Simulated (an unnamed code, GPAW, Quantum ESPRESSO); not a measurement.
# Bilayer ZnCl2: surface electronic structure, part 2 of 8

Wanted: the bands by layer, the work function or ionisation potential, and valence spectra of bilayer ZnCl2.

unnamed code, Quantum ESPRESSO 7.5 and GPAW 26.7.0; DFT, LDA, plane-wave PAW, default files, scalar-relativistic (the session's first sound run).

So far, gap on the k-mesh (eV): step 2 (the crystal that the slab is cut from) 3.51.

### Step 4. Layer-resolved bands, DOS and potential

This is the main run. States are solved along the surface zone's path and weighed by where they lie along the normal, since photoemission sees the top layers.

Input file input.yaml:

```yaml
crystal:
  lattice:
    - [3.5348079952, 0.0, 0.0]
    - [0.0, 3.5041120793, 0.0]
    - [0.0, 0.0, 23.0025]
  atoms:
    - { symbol: Cl, position: [0.0, 0.5, 0.6672571066] }
    - { symbol: Zn, position: [0.0, 0.0, 0.6073113633] }
    - { symbol: Cl, position: [0.5, 0.0, 0.5485362295] }
    - { symbol: Cl, position: [0.0, 0.5, 0.4514637705] }
    - { symbol: Zn, position: [0.5, 0.5, 0.3926886367] }
    - { symbol: Cl, position: [0.5, 0.0, 0.3327428934] }
kpoints:
  mp_grid: { grid: [8, 8, 1] }
scf:
  occupations: { method: fermi_dirac, width: 0.02 }
  n_extra_bands: 9
hamiltonian:
  xc: lda
  pseudopotentials: { kind: paw }
output:
  forces: true
  write_potential: true
  volumetric_format: []
  efg: { contact_densities: true }
  dos:
    projected: true
    de: 0.05
    e_range: [-30, 12]
    method: { smearing: { sigma: 0.12, scheme: gaussian } }
  eigenstates:
    kpoints:
      - [0.5, 0.5, 0.0]
      - [0.475, 0.475, 0.0]
      - [0.45, 0.45, 0.0]
      - [0.425, 0.425, 0.0]
      - [0.4, 0.4, 0.0]
      - [0.375, 0.375, 0.0]
      # [... 40 more points ...]
      - [0.5, 0.42857143, 0.0]
      - [0.5, 0.46428571, 0.0]
    e_range: [-8.0, 6.0]
    unfold:
      supercell_matrix: [[1, 0, 0], [0, 1, 0], [0, 0, 1]]
      layers:
        axis: 3
        edges: [0.158848, 0.422076, 0.422176, 0.577823, 0.577923, 0.841151]
```

Started as:

```console
$ dft run input.yaml --threads 4 --pin off --max-ram 12288MiB --backend cpu --events-out ev --progress --plain --runs-dir out
```

Numbers of over 12 decimals in the logs are rounded to 6 here.

The log of the run:

```text
[...]
Crystal: 6 atoms, lattice volume = 284.917 Å³
Basis set: ecut = 420 eV, 5569 PW (Γ)
Bands: 35, of which v1, the nominal top of the filled ones, is band 26 counted from 1 (25 counted from 0)
Symmetry: 8 space group operations
[...]
k-points: 25 of 64
[...]
SCF iter   1: F=—  HF=-10675.265478 eV  |F-HF|=—  |Δ(HF+E_count)|=         —  Δρ=5.00e-3  dr2=5.77e-2  ethr=1.77e-3  ⟨swp⟩=9.8  Hψ=5072  notcnv=0
[...]
SCF iter   8: F=-10675.246660 eV  HF=-10675.246660 eV  |F-HF|=2.44e-8  |Δ(HF+E_count)|=   7.65e-8  Δρ=2.55e-6  dr2=3.25e-8  ethr=1.92e-10  ⟨swp⟩=15.9  Hψ=7104  notcnv=0
SCF 1 converged in 8 iterations: F = -10675.246660 eV  dr2 = 3.25e-8
[...]
NSCF: frozen V_eff on 48 k-points
[...]
SCF converged after 8 iterations
Free energy (F): -10675.246660 eV
[...]
Internal energy: -10675.246660 eV  (E = F + TS)
E sigma→0 (E₀):  -10675.246660 eV
Fermi energy:    -0.765760 eV
[...]
--- Forces (eV/Å), atoms counted from 1 ---
  atom   1  Cl     0.00000000     0.00000000     0.07621089
  atom   2  Zn     0.00000000     0.00000000     0.06894109
  atom   3  Cl     0.00000000     0.00000000     0.02091768
  atom   4  Cl     0.00000000    -0.00000000    -0.02091768
  atom   5  Zn     0.00000000    -0.00000000    -0.06894109
  atom   6  Cl     0.00000000    -0.00000000    -0.07621089
  max |Σ_I F_I| component: 1.39e-17 eV/Å
[...]
atom   1  Cl V_zz =   -13.139463   η = 0.5802   by run symmetry: allowed
            electrostatic potential = -1768.040365 V   contact ρ = 23905.825753 e/Å³
  atom   2  Zn V_zz =    -0.368322   η = 0.6035   by run symmetry: allowed
            electrostatic potential = -3933.133179 V   contact ρ = 165735.473714 e/Å³
  atom   3  Cl V_zz =   -13.083628   η = 0.6450   by run symmetry: allowed
            electrostatic potential = -1767.980851 V   contact ρ = 23906.145714 e/Å³
  atom   4  Cl V_zz =   -13.083628   η = 0.6450   by run symmetry: allowed
            electrostatic potential = -1767.980851 V   contact ρ = 23906.145714 e/Å³
  atom   5  Zn V_zz =    -0.368322   η = 0.6035   by run symmetry: allowed
            electrostatic potential = -3933.133179 V   contact ρ = 165735.473714 e/Å³
  atom   6  Cl V_zz =   -13.139463   η = 0.5802   by run symmetry: allowed
            electrostatic potential = -1768.040365 V   contact ρ = 23905.825753 e/Å³
--- Band table (eV; the first three rows and the last of 25) ---
  k-point 0: bands = [... 22 lower, -3.2017, -3.0806, -2.8758, -2.7565, 1.2090, 2.0095, 2.7422, 3.1545, ... 5 higher]
  k-point 1: bands = [... 22 lower, -3.2350, -3.0616, -3.0304, -2.8868, 1.5837, 2.3220, 3.1133, 3.6172, ... 5 higher]
  k-point 2: bands = [... 22 lower, -3.4105, -3.3062, -3.0199, -2.9222, 2.1645, 2.6245, 4.1549, 4.3543, ... 5 higher]
  k-point 24: bands = [... 22 lower, -4.6278, -4.6278, -4.3325, -4.3325, 3.0820, 3.0820, 3.3542, 3.3542, ... 5 higher]
```

Wall time 5.2 s (4 threads of Intel Xeon 6975P-C (Granite Rapids), shared host); peak memory 0.87 GiB.

This step gave:

```yaml
free_energy: -10675.2467 eV
fermi_energy: -0.7658 eV
gap_on_the_k_mesh: 3.966 eV
share_of_occupied_states_in_no_projected_shell: 0.0084 of the occupied states in the window
ionisation_potential_upper_face: 7.570 eV
ionisation_potential_lower_face: 7.570 eV
```

A(k,E), total over k along the path and E. Zero: valence-band maximum.

Values in eV⁻¹, 12 rows by 16 columns, each cell a mean:
```
3.4 3.3 2.3 1.4 0.9 1.4 0.9 1.2 1.2 0.4 0.3 0.3 0.9 2.4 3.3 3.5
1.1 0.6 0.4 0.6 1.4 1.3 1.5 1.2 1.2 1.5 1.5 1.5 1.0 0.4 0.5 1.1
0.1 0.1 0.1 0.1 0.2 0.9 1.2 1.2 0.6 0.2 0.2 0.1 0.1 0.1 0.1 0.1
0.1 0.1 0.1 0.1 0.1 0.1 0.3 0.2 0.1 0.1 0.1 0.1 0.1 0.1 0.1 0.1
0.1 0.1 0.1 0.1 0.1 0.1 0.1 0.1 0.1 0.1 0.1 0.1 0.1 0.1 0.1 0.1
0.1 0.1 0.1 0.2 0.2 0.3 0.3 0.3 0.2 0.2 0.2 0.2 0.2 0.1 0.1 0.1
0.2 0.3 0.4 0.9 1.7 2.5 3.0 2.8 2.2 1.8 1.7 1.6 0.9 0.4 0.2 0.2
1.6 2.5 3.3 3.9 3.6 3.4 3.6 3.6 4.2 4.3 4.2 4.2 4.4 3.7 2.6 1.6
5.3 4.3 3.4 3.0 3.2 2.9 2.2 2.4 1.9 1.5 1.4 1.5 2.1 3.2 4.2 5.3
2.1 2.2 2.1 1.8 1.4 1.4 1.4 1.5 1.5 1.6 1.7 1.8 1.8 1.9 2.1 2.1
2.2 2.2 2.2 1.9 1.5 1.1 1.0 1.1 1.5 1.9 1.6 1.2 1.4 1.9 2.2 2.2
6.9 6.7 6.4 6.2 6.0 5.8 5.6 5.7 5.9 6.3 7.1 7.6 7.4 6.9 6.8 6.9
```
Columns: k along the path (Å⁻¹) from 0 to 3.05; rows upwards: E (eV) from -5.71 to 6.83.

A(k,E), top over k along the path and E. Zero: valence-band maximum.

Values in eV⁻¹, 12 rows by 16 columns, each cell a mean:
```
1.18 1.11 0.76 0.46 0.29 0.44 0.30 0.37 0.33 0.13 0.12 0.12 0.33 0.79 1.08 1.18
0.36 0.20 0.12 0.20 0.47 0.42 0.45 0.39 0.47 0.59 0.58 0.57 0.35 0.12 0.18 0.36
0.05 0.04 0.03 0.03 0.08 0.29 0.41 0.41 0.24 0.09 0.07 0.06 0.04 0.03 0.04 0.05
0.03 0.03 0.02 0.02 0.03 0.05 0.08 0.06 0.04 0.03 0.03 0.03 0.02 0.02 0.02 0.03
0.03 0.03 0.03 0.03 0.03 0.04 0.04 0.04 0.04 0.03 0.03 0.03 0.03 0.03 0.03 0.03
0.04 0.04 0.04 0.05 0.06 0.08 0.09 0.08 0.07 0.06 0.05 0.05 0.04 0.04 0.04 0.04
0.07 0.08 0.12 0.24 0.46 0.73 0.89 0.80 0.55 0.37 0.27 0.23 0.15 0.10 0.08 0.07
0.51 0.77 1.03 1.22 1.18 1.11 1.15 1.21 1.47 1.54 1.53 1.55 1.37 0.99 0.73 0.50
1.67 1.39 1.13 0.99 1.01 0.86 0.63 0.68 0.63 0.59 0.56 0.58 0.85 1.26 1.40 1.67
0.66 0.67 0.67 0.56 0.47 0.49 0.51 0.49 0.48 0.53 0.62 0.63 0.64 0.68 0.77 0.68
0.91 0.89 0.82 0.70 0.55 0.44 0.42 0.42 0.52 0.63 0.56 0.47 0.52 0.68 0.82 0.90
3.10 3.05 2.98 2.89 2.79 2.69 2.64 2.67 2.75 2.88 3.12 3.27 3.22 3.10 3.06 3.10
```
Columns: k along the path (Å⁻¹) from 0 to 3.05; rows upwards: E (eV) from -5.71 to 6.83.

A(k,E), middle over k along the path and E. Zero: valence-band maximum.

Ten even steps from '0' (0.02 eV⁻¹) to '9' (2.43 eV⁻¹), each cell a mean:
```
333431001210001320000000144333
555332210122223100000001234555
110000012112221001111111000011
000000001111111110000000000000
000000000011111000000000000000
000000000000100000000000000000
000000000000000000000000000000
000000000000000000000000000000
000000000000000000000000000000
000000000000000000000000000000
000000000000000000000000000000
000000001122332222111110000000
000001345677666666678874100000
011356556544444445554457963110
567655543356765443323333579875
987543345654344311000011223589
333444442110001221110011234433
333333211111111122222222211233
011112233221112332100000000000
122221100000000012221111223222
111111000000000001234444322111
333222222222222222233333333333
```
Columns: k along the path (Å⁻¹) from 0 to 3.05; rows upwards: E (eV) from -5.71 to 6.83.

Peaks of A(k,E) at the labelled points: for each region the eleven nearest the zero at most, each over 6 % of that point's highest, and the highest may be left out; weight and spread sum the levels within three half widths or 0.3 eV, so near peaks share levels. Peaks of the spectral function, the first 40 of 63 rows:

| point | weight on | E (eV) | A (1/eV) | weight near the peak | rms spread of levels (eV) |
| --- | --- | --- | --- | --- | --- |
| M | total | -5.51 | 9.153 | 10 | 0.224 |
| M | total | -5.19 | 8.694 | 10 | 0.224 |
| M | total | -4.41 | 4.019 | 2 | 0 |
| M | total | -3.05 | 3.756 | 2 | 0 |
| M | total | -1.87 | 8.625 | 8 | 0.202 |
| M | total | 6.07 | 4.688 | 4 | 0.136 |
| M | total | 6.73 | 3.628 | 2 | 0 |
| M | top | -5.49 | 4.145 | 4.494 | 0.218 |
| M | top | -5.19 | 4.025 | 4.494 | 0.218 |
| M | top | -4.41 | 1.661 | 0.817 | 0 |
| M | top | -3.05 | 1.161 | 0.605 | 0 |
| M | top | -1.87 | 2.9 | 2.508 | 0.187 |
| M | top | 6.07 | 1.59 | 1.327 | 0.136 |
| M | top | 6.73 | 1.273 | 0.706 | 0 |
| M | middle | -4.39 | 0.695 | 0.366 | 0 |
| M | middle | -3.05 | 1.433 | 0.79 | 0 |
| M | middle | -1.89 | 2.833 | 2.98 | 0.223 |
| M | middle | 5.87 | 1.591 | 1.343 | 0.135 |
| M | middle | 6.73 | 1.079 | 0.587 | 0 |
| Γ | total | -3.65 | 2.197 | 2 | 0.202 |
| Γ | total | -3.27 | 2.186 | 2 | 0.202 |
| Γ | total | -1.41 | 5.647 | 5 | 0.181 |
| Γ | total | -0.39 | 4.889 | 5 | 0.216 |
| Γ | total | 3.97 | 1.777 | 1 | 0 |
| Γ | total | 4.77 | 1.89 | 1 | 0 |
| Γ | total | 5.51 | 2.098 | 2 | 0.206 |
| Γ | total | 5.89 | 2.051 | 2 | 0.206 |
| Γ | top | -5.17 | 2.422 | 3.821 | 0.249 |
| Γ | top | -3.65 | 0.762 | 0.694 | 0.202 |
| Γ | top | -3.27 | 0.783 | 0.694 | 0.202 |
| Γ | top | -1.39 | 1.807 | 1.494 | 0.172 |
| Γ | top | -0.35 | 1.593 | 1.507 | 0.198 |
| Γ | top | 3.97 | 0.582 | 0.325 | 0 |
| Γ | top | 4.77 | 0.709 | 0.39 | 0 |
| Γ | top | 5.51 | 0.546 | 0.566 | 0.203 |
| Γ | top | 5.89 | 0.653 | 0.566 | 0.203 |
| Γ | middle | -3.65 | 0.672 | 0.612 | 0.201 |
| Γ | middle | -3.27 | 0.619 | 0.612 | 0.201 |
| Γ | middle | -1.63 | 2.038 | 2.01 | 0.184 |
| Γ | middle | -1.45 | 2.062 | 2.01 | 0.184 |

The DOS has structure finer than the step of the table below, so its rows give means over 1 eV, whole bins alone (the curve runs from -16.4 to 8.17 eV). Peaks (eV: height): total -13.7: 16.1, -5.7: 26.8, -5.2: 27.8, -1.3: 9.98; Cl 3p -5.7: 4.62, -2.9: 4.79, -1.3: 8.99, -0.4: 6.46; Zn 3d -5.7: 21.5, -5.2: 26.2; Zn 4s -14.1: 0.575, -4.3: 0.757, 5.6: 1.71, 6.1: 2.64; Zn 4p* 6.1: 1.88, 7.4: 6.48.

* holds the states left over by the projection beside any projected weight of its own. The DOS by E, zero at the valence-band maximum; means over each step; values in states/eV/cell:

| E (eV) | total | Cl 3p | Zn 3d | Zn 4s | Zn 4p* | Cl 3s |
| --- | --- | --- | --- | --- | --- | --- |
| -15 | 0.244 | 0.00154 | 8.6e-4 | 0.0442 | 0 | 0.197 |
| -14 | 7.54 | 0.0658 | 0.138 | 0.371 | 0 | 6.95 |
| -13 | 0.216 | 0.00164 | 0.00546 | 9.6e-4 | 0 | 0.208 |
| -12 | 0 | 0 | 0 | 0 | 0 | 0 |
| -11 | 0 | 0 | 0 | 0 | 0 | 0 |
| -10 | 0 | 0 | 0 | 0 | 0 | 0 |
| -9 | 0 | 0 | 0 | 0 | 0 | 0 |
| -8 | 0 | 0 | 0 | 0 | 0 | 0 |
| -7 | 0 | 0 | 0 | 0 | 0 | 0 |
| -6 | 9.21 | 1.50 | 7.51 | 0.160 | 0.0302 | 0.0182 |
| -5 | 11.7 | 1.16 | 10.2 | 0.190 | 0.0297 | 0.141 |
| -4 | 2.86 | 1.68 | 0.530 | 0.463 | 0.0317 | 0.152 |
| -3 | 3.50 | 3.01 | 0.290 | 0.0651 | 0.0915 | 0.0513 |
| -2 | 6.16 | 5.40 | 0.563 | 0.0293 | 0.145 | 0.0233 |
| -1 | 8.22 | 7.48 | 0.604 | 0.0173 | 0.100 | 0.0160 |
| 0 | 2.34 | 2.20 | 0.126 | 0.00228 | 0.0103 | 0.00239 |
| 1 | 0 | 0 | 0 | 0 | 0 | 0 |
| 2 | 0 | 0 | 0 | 0 | 0 | 0 |
| 3 | 0 | 0 | 0 | 0 | 0 | 0 |
| 4 | 0.140 | 0.0284 | 1.1e-4 | 0.0861 | 0.00611 | 0.0192 |
| 5 | 1.31 | 0.309 | 9.9e-4 | 0.744 | 0.153 | 0.102 |
| 6 | 3.38 | 0.676 | 0.00490 | 1.42 | 1.20 | 0.0912 |
| 7 | 3.95 | 0.129 | 0.00617 | 0.0948 | 3.71 | 0.00656 |

Sums over each group's atoms; a table of it gives point samples, which can step over narrow peaks. The DOS of the group by E, zero at the valence-band maximum; 7 of 10 lines; values in states/eV:

| E (eV) | other layers: Cl 3p | layer 2: Zn 3d | other layers: Zn 3d | layer 1: Cl 3p | layer 3: Cl 3p | layer 2: Zn 4s | other layers: Zn 4s |
| --- | --- | --- | --- | --- | --- | --- | --- |
| -15 | 0 | 0 | 0 | 0 | 0 | 6.2e-5 | 6.2e-5 |
| -14 | 0.0379 | 0.0595 | 0.0595 | 0.0145 | 0.0234 | 0.278 | 0.278 |
| -13 | 0 | 0 | 0 | 0 | 0 | 0 | 0 |
| -12 | 0 | 0 | 0 | 0 | 0 | 0 | 0 |
| -11 | 0 | 0 | 0 | 0 | 0 | 0 | 0 |
| -10 | 0 | 0 | 0 | 0 | 0 | 0 | 0 |
| -9 | 0 | 0 | 0 | 0 | 0 | 0 | 0 |
| -8 | 0 | 0 | 0 | 0 | 0 | 0 | 0 |
| -7 | 0 | 0 | 0 | 0 | 0 | 0 | 0 |
| -6 | 0.351 | 1.38 | 1.38 | 0.118 | 0.233 | 0.0504 | 0.0504 |
| -5 | 0.203 | 3.17 | 3.17 | 0.0859 | 0.117 | 0.0373 | 0.0373 |
| -4 | 0.714 | 0.191 | 0.191 | 0.310 | 0.404 | 0.183 | 0.183 |
| -3 | 2.24 | 0.248 | 0.248 | 0.933 | 1.30 | 0.0255 | 0.0255 |
| -2 | 2.47 | 0.273 | 0.273 | 1.15 | 1.32 | 0.00864 | 0.00864 |
| -1 | 4.21 | 0.345 | 0.345 | 2.10 | 2.11 | 0.00739 | 0.00739 |
| 0 | 0.517 | 0.0301 | 0.0301 | 0.206 | 0.310 | 1.2e-4 | 1.2e-4 |
| 1 | 0 | 0 | 0 | 0 | 0 | 0 | 0 |
| 2 | 0 | 0 | 0 | 0 | 0 | 0 | 0 |
| 3 | 0 | 0 | 0 | 0 | 0 | 0 | 0 |
| 4 | 0.00930 | 4.6e-5 | 4.6e-5 | 0.00620 | 0.00310 | 0.0324 | 0.0324 |
| 5 | 0.118 | 3.6e-4 | 3.6e-4 | 0.0557 | 0.0622 | 0.291 | 0.291 |
| 6 | 0.516 | 0.00390 | 0.00390 | 0.266 | 0.251 | 1.07 | 1.07 |
| 7 | 0.0798 | 0.00397 | 0.00397 | 0.0410 | 0.0388 | 0.0670 | 0.0670 |
| 8 | 0.0282 | 0.00117 | 0.00117 | 0.0143 | 0.0139 | 0.0186 | 0.0186 |

Simulated valence spectra by photon energy, shown to 13 eV, since a deeper line would dwarf them at some energies; the 100 % can be that line's tail at the edge; this run's widths, added to any smearing of the DOS itself: Gaussian 0.3 eV, Lorentzian 0.2 eV plus 0.08 an eV of depth. Table of intensity by binding energy, zero at the valence-band maximum; values in % of the maximum within 13 eV:

| binding energy (eV) | 21.2 eV | 150 eV | 1486.7 eV | 9251.7 eV |
| --- | --- | --- | --- | --- |
| -1 | 2.62 | 0.918 | 1.19 | 1.29 |
| 0 | 26.3 | 5.70 | 7.66 | 5.59 |
| 1 | 94.2 | 20.5 | 27.3 | 18.9 |
| 2 | 65.1 | 15.8 | 20.7 | 15.8 |
| 3 | 41.7 | 11.9 | 15.9 | 16.9 |
| 4 | 22.7 | 14.7 | 18.8 | 31.2 |
| 5 | 21.4 | 68.2 | 69.2 | 36.4 |
| 6 | 19.3 | 52.8 | 53.2 | 24.6 |
| 7 | 2.95 | 7.18 | 7.64 | 5.84 |
| 8 | 1.22 | 2.66 | 3.23 | 4.66 |
| 9 | 0.707 | 1.47 | 2.25 | 5.56 |
| 10 | 0.472 | 1.05 | 2.25 | 8.07 |
| 11 | 0.342 | 0.977 | 3.09 | 14.0 |
| 12 | - | 1.36 | 6.12 | 31.1 |

Maxima picked by a test of local sharpness, so broad peaks and shoulders can be missing; peaks within 0.45 eV of a curve's cut are left out. Valence peaks, by row:

| photon energy (eV) | binding energy (eV) | height (% of the maximum within 13 eV) | main shell | its share (%) |
| --- | --- | --- | --- | --- |
| 21.2 | 5.559 | 29.55 | Cl 3p | 73.87 |
| 21.2 | 4.259 | 23.22 | Cl 3p | 94.28 |
| 21.2 | 1.259 | 100 | Cl 3p | 99.4 |
| 150 | 13.81 | 7.675 | Cl 3s | 88.31 |
| 150 | 5.409 | 100 | Zn 3d | 96.47 |
| 150 | 2.959 | 11.95 | Cl 3p | 55.05 |
| 150 | 1.309 | 22.24 | Cl 3p | 70.76 |
| 1487 | 13.86 | 44.22 | Cl 3s | 96.54 |
| 1487 | 5.409 | 100 | Zn 3d | 92.89 |
| 1487 | 2.959 | 15.96 | Cl 3p | 60.03 |
| 1487 | 1.309 | 29.3 | Cl 3p | 76.69 |
| 9252 | 13.86 | 238.3 | Cl 3s | 97.07 |
| 9252 | 5.359 | 43.58 | Zn 3d | 54.92 |
| 9252 | 4.309 | 33.95 | Zn 4s | 49.33 |
| 9252 | 1.359 | 20.37 | Cl 3p | 73.52 |

The planar mean, electrostatic potential oscillates, so the rows of the table below give means over windows of 1 Å about each position, cut where the curve ends. Its maxima inside the range that stand out by 2 % of the span (Å: eV): 8.3: -0.942, 9.6: -1.34, 11.5: 5.90, 13.4: -1.34, 14.7: -0.942. Its minima: 7.8: -3.09, 9.1: -3.41, 10.4: -3.23, 12.7: -3.23, 13.9: -3.41, 15.2: -3.09.

From the valence-band maximum. Table of planar mean, electrostatic potential by z; means over each step:

z (Å), planar mean, electrostatic potential (eV) and a bar from the least value:
```
        0       7.57 ##############################
        1       7.57 ##############################
        2       7.57 ##############################
        3       7.57 ##############################
        4       7.57 ##############################
        5       7.56 ##############################
        6       7.36 #############################
        7       2.88 ################
        8      -2.05 ##
        9      -2.65 
       10      -2.25 #
       11       2.24 ##############
       12       2.26 ##############
       13      -2.25 #
       14      -2.65 
       15      -2.05 ##
       16       2.86 ################
       17       7.36 #############################
       18       7.56 ##############################
       19       7.57 ##############################
       20       7.57 ##############################
       21       7.57 ##############################
       22       7.57 ##############################
```

Shapes are the site's partial DOS without matrix elements, which overweights lines from ligand s bands. Intensity against emission energy less the core level's binding energy, zero at the valence-band maximum; read off at these points; values in % of the unpolarised maximum:

| emission energy less the core level's binding energy (eV) | Cl K-beta | Cl K-beta, E along x | Cl K-beta, E along y | Cl K-beta, E along z | Cl L2,3 | Zn L-alpha |
| --- | --- | --- | --- | --- | --- | --- |
| -16.0 | 0.337 | 0.304 | 0.303 | 0.403 | 9.55 | 0.446 |
| -15.0 | 0.492 | 0.402 | 0.403 | 0.672 | 30.8 | 0.666 |
| -14.0 | 0.745 | 0.541 | 0.544 | 1.15 | 96.2 | 1.10 |
| -13.0 | 0.675 | 0.554 | 0.553 | 0.916 | 44.6 | 1.05 |
| -12.0 | 0.656 | 0.623 | 0.616 | 0.729 | 12.0 | 1.04 |
| -11.0 | 0.784 | 0.783 | 0.770 | 0.798 | 5.21 | 1.32 |
| -10.0 | 1.03 | 1.05 | 1.03 | 1.00 | 2.90 | 1.91 |
| -9.0 | 1.47 | 1.54 | 1.49 | 1.39 | 1.86 | 3.09 |
| -8.0 | 2.40 | 2.59 | 2.46 | 2.14 | 1.33 | 5.94 |
| -7.0 | 5.15 | 5.93 | 5.43 | 4.10 | 1.09 | 15.9 |
| -6.0 | 17.5 | 21.1 | 19.0 | 12.4 | 1.69 | 67.8 |
| -5.0 | 22.4 | 22.3 | 22.1 | 22.9 | 4.03 | 79.6 |
| -4.0 | 28.9 | 24.4 | 26.0 | 36.3 | 4.40 | 21.9 |
| -3.0 | 47.2 | 42.1 | 47.5 | 52.0 | 2.16 | 10.1 |
| -2.0 | 76.4 | 74.5 | 73.7 | 80.9 | 1.11 | 8.85 |
| -1.3 | 99.8 | 101 | 94.1 | 104 | 0.895 | 8.81 |
| -1.2 | 99.6 | 101 | 94.8 | 103 | 0.868 | 8.55 |
| -1.1 | 98.3 | 99.0 | 94.9 | 101 | 0.845 | 8.23 |
| -1.0 | 96.0 | 96.4 | 94.4 | 97.1 | 0.821 | 7.86 |
| 0.0 | 39.7 | 46.8 | 45.8 | 26.5 | 0.339 | 3.35 |
| 1.0 | 8.06 | 8.73 | 8.75 | 6.69 | 0.231 | 1.39 |

Sums over each group's atoms; left-over states aren't shared out by site. Site centres, by row:

| group | element | shell | occupied states | centre of occupied part (eV) | centre up to the window's top (eV) |
| --- | --- | --- | --- | --- | --- |
| layer 1 | Cl | 3s | 1.939 | -13.33 | -12.81 |
| layer 1 | Cl | 3p | 5.624 | -2.15 | -1.735 |
| layer 2 | Zn | 4s | 0.6714 | -7.371 | 0.9776 |
| layer 2 | Zn | 3d | 9.978 | -5.17 | -5.161 |
| layer 3 | Cl | 3s | 1.939 | -13.4 | -12.88 |
| layer 3 | Cl | 3p | 5.619 | -2.282 | -1.865 |
| other layers | Cl | 3s | 3.878 | -13.36 | -12.84 |
| other layers | Cl | 3p | 11.24 | -2.216 | -1.8 |
| other layers | Zn | 4s | 0.6714 | -7.371 | 0.9776 |
| other layers | Zn | 3d | 9.978 | -5.17 | -5.161 |

The broadened DOS, unweighted empty DOS by E, zero at the valence-band maximum; read off at these points:

| E (eV) | broadened DOS, unweighted empty DOS (states/eV/cell) |
| --- | --- |
| -0.93 | 0 |
| -0.63 | 0 |
| -0.33 | 0 |
| -0.03 | 0 |
| 0.27 | 0 |
| 0.57 | 0 |
| 0.87 | 0 |
| 1.17 | 0 |
| 1.37 | 0 |
| 1.67 | 0 |
| 1.97 | 0 |
| 2.27 | 0 |
| 2.57 | 0 |
| 2.87 | 0 |
| 3.17 | 1.3e-4 |
| 3.47 | 0.00526 |
| 3.77 | 0.0442 |
| 4.07 | 0.141 |
| 4.37 | 0.299 |
| 4.67 | 0.568 |
| 4.97 | 1.14 |
| 5.27 | 2.01 |
| 5.47 | 2.56 |
| 5.77 | 3.28 |
| 6.07 | 4.00 |
| 6.37 | 2.71 |
| 6.67 | 1.94 |
| 6.97 | 3.79 |
| 7.27 | 5.75 |
| 7.37 | 5.87 |
| 7.57 | 5.37 |

Recipe: projected DOS times atomic cross section and asymmetry factor (linear light, 0° from the polarisation), occupied states only, Fermi edge at 300 K, a Lorentzian width of 0.2 eV growing by 0.08 eV per eV of binding energy, and a resolution of 0.3 eV. Each atom is damped by exp[−depth/(λ cos θ)], θ = 30° from the normal, λ from the universal curve. Curves are cut 10 eV under the photon energy, above any shell that the free atom's threshold puts out of reach, or at the lower edge of the window: 11.2 eV at 21.2 eV, 16.5 eV at 150 eV, 16.5 eV at 1486.7 eV and 16.5 eV at 9251.7 eV. A star in tables and legends marks shells that hold the states left over by the projection (0.8 % of the filled ones), a stand-in for orbitals that the files don't project on. Matrix elements of the solid and inelastic losses aren't modelled, nor non-dipole terms, which matter above 3 keV.

How the area divides among the shells (%):

| shell | 21.2 eV | 150 eV | 1486.7 eV | 9251.7 eV |
| --- | --- | --- | --- | --- |
| Cl 3s | 0.0 | 7.2 | 30.9 | 79.7 |
| Cl 3p | 95.5 | 20.5 | 20.1 | 6.4 |
| Zn 4s | 0.0 | 0.2 | 1.7 | 8.0 |
| Zn 3d | 4.4 | 72.1 | 47.2 | 5.8 |

[end of part 2 of 8]

[Logs are printed without paths, hosts, clocks, repeated set-up lines and the standing remarks that a program may print on its own settings, such as how far it seeks lower states.]

[Hosts, paths, dates, database ids (printed as entryN), source tags and the programs' standing remarks are cut or masked in the printed files.]

[Maps of the electrostatic potential energy from the unnamed code leave out the sawtooth potential of an applied field or a dipole correction, so their vacuum need not be flat; work functions include it.]
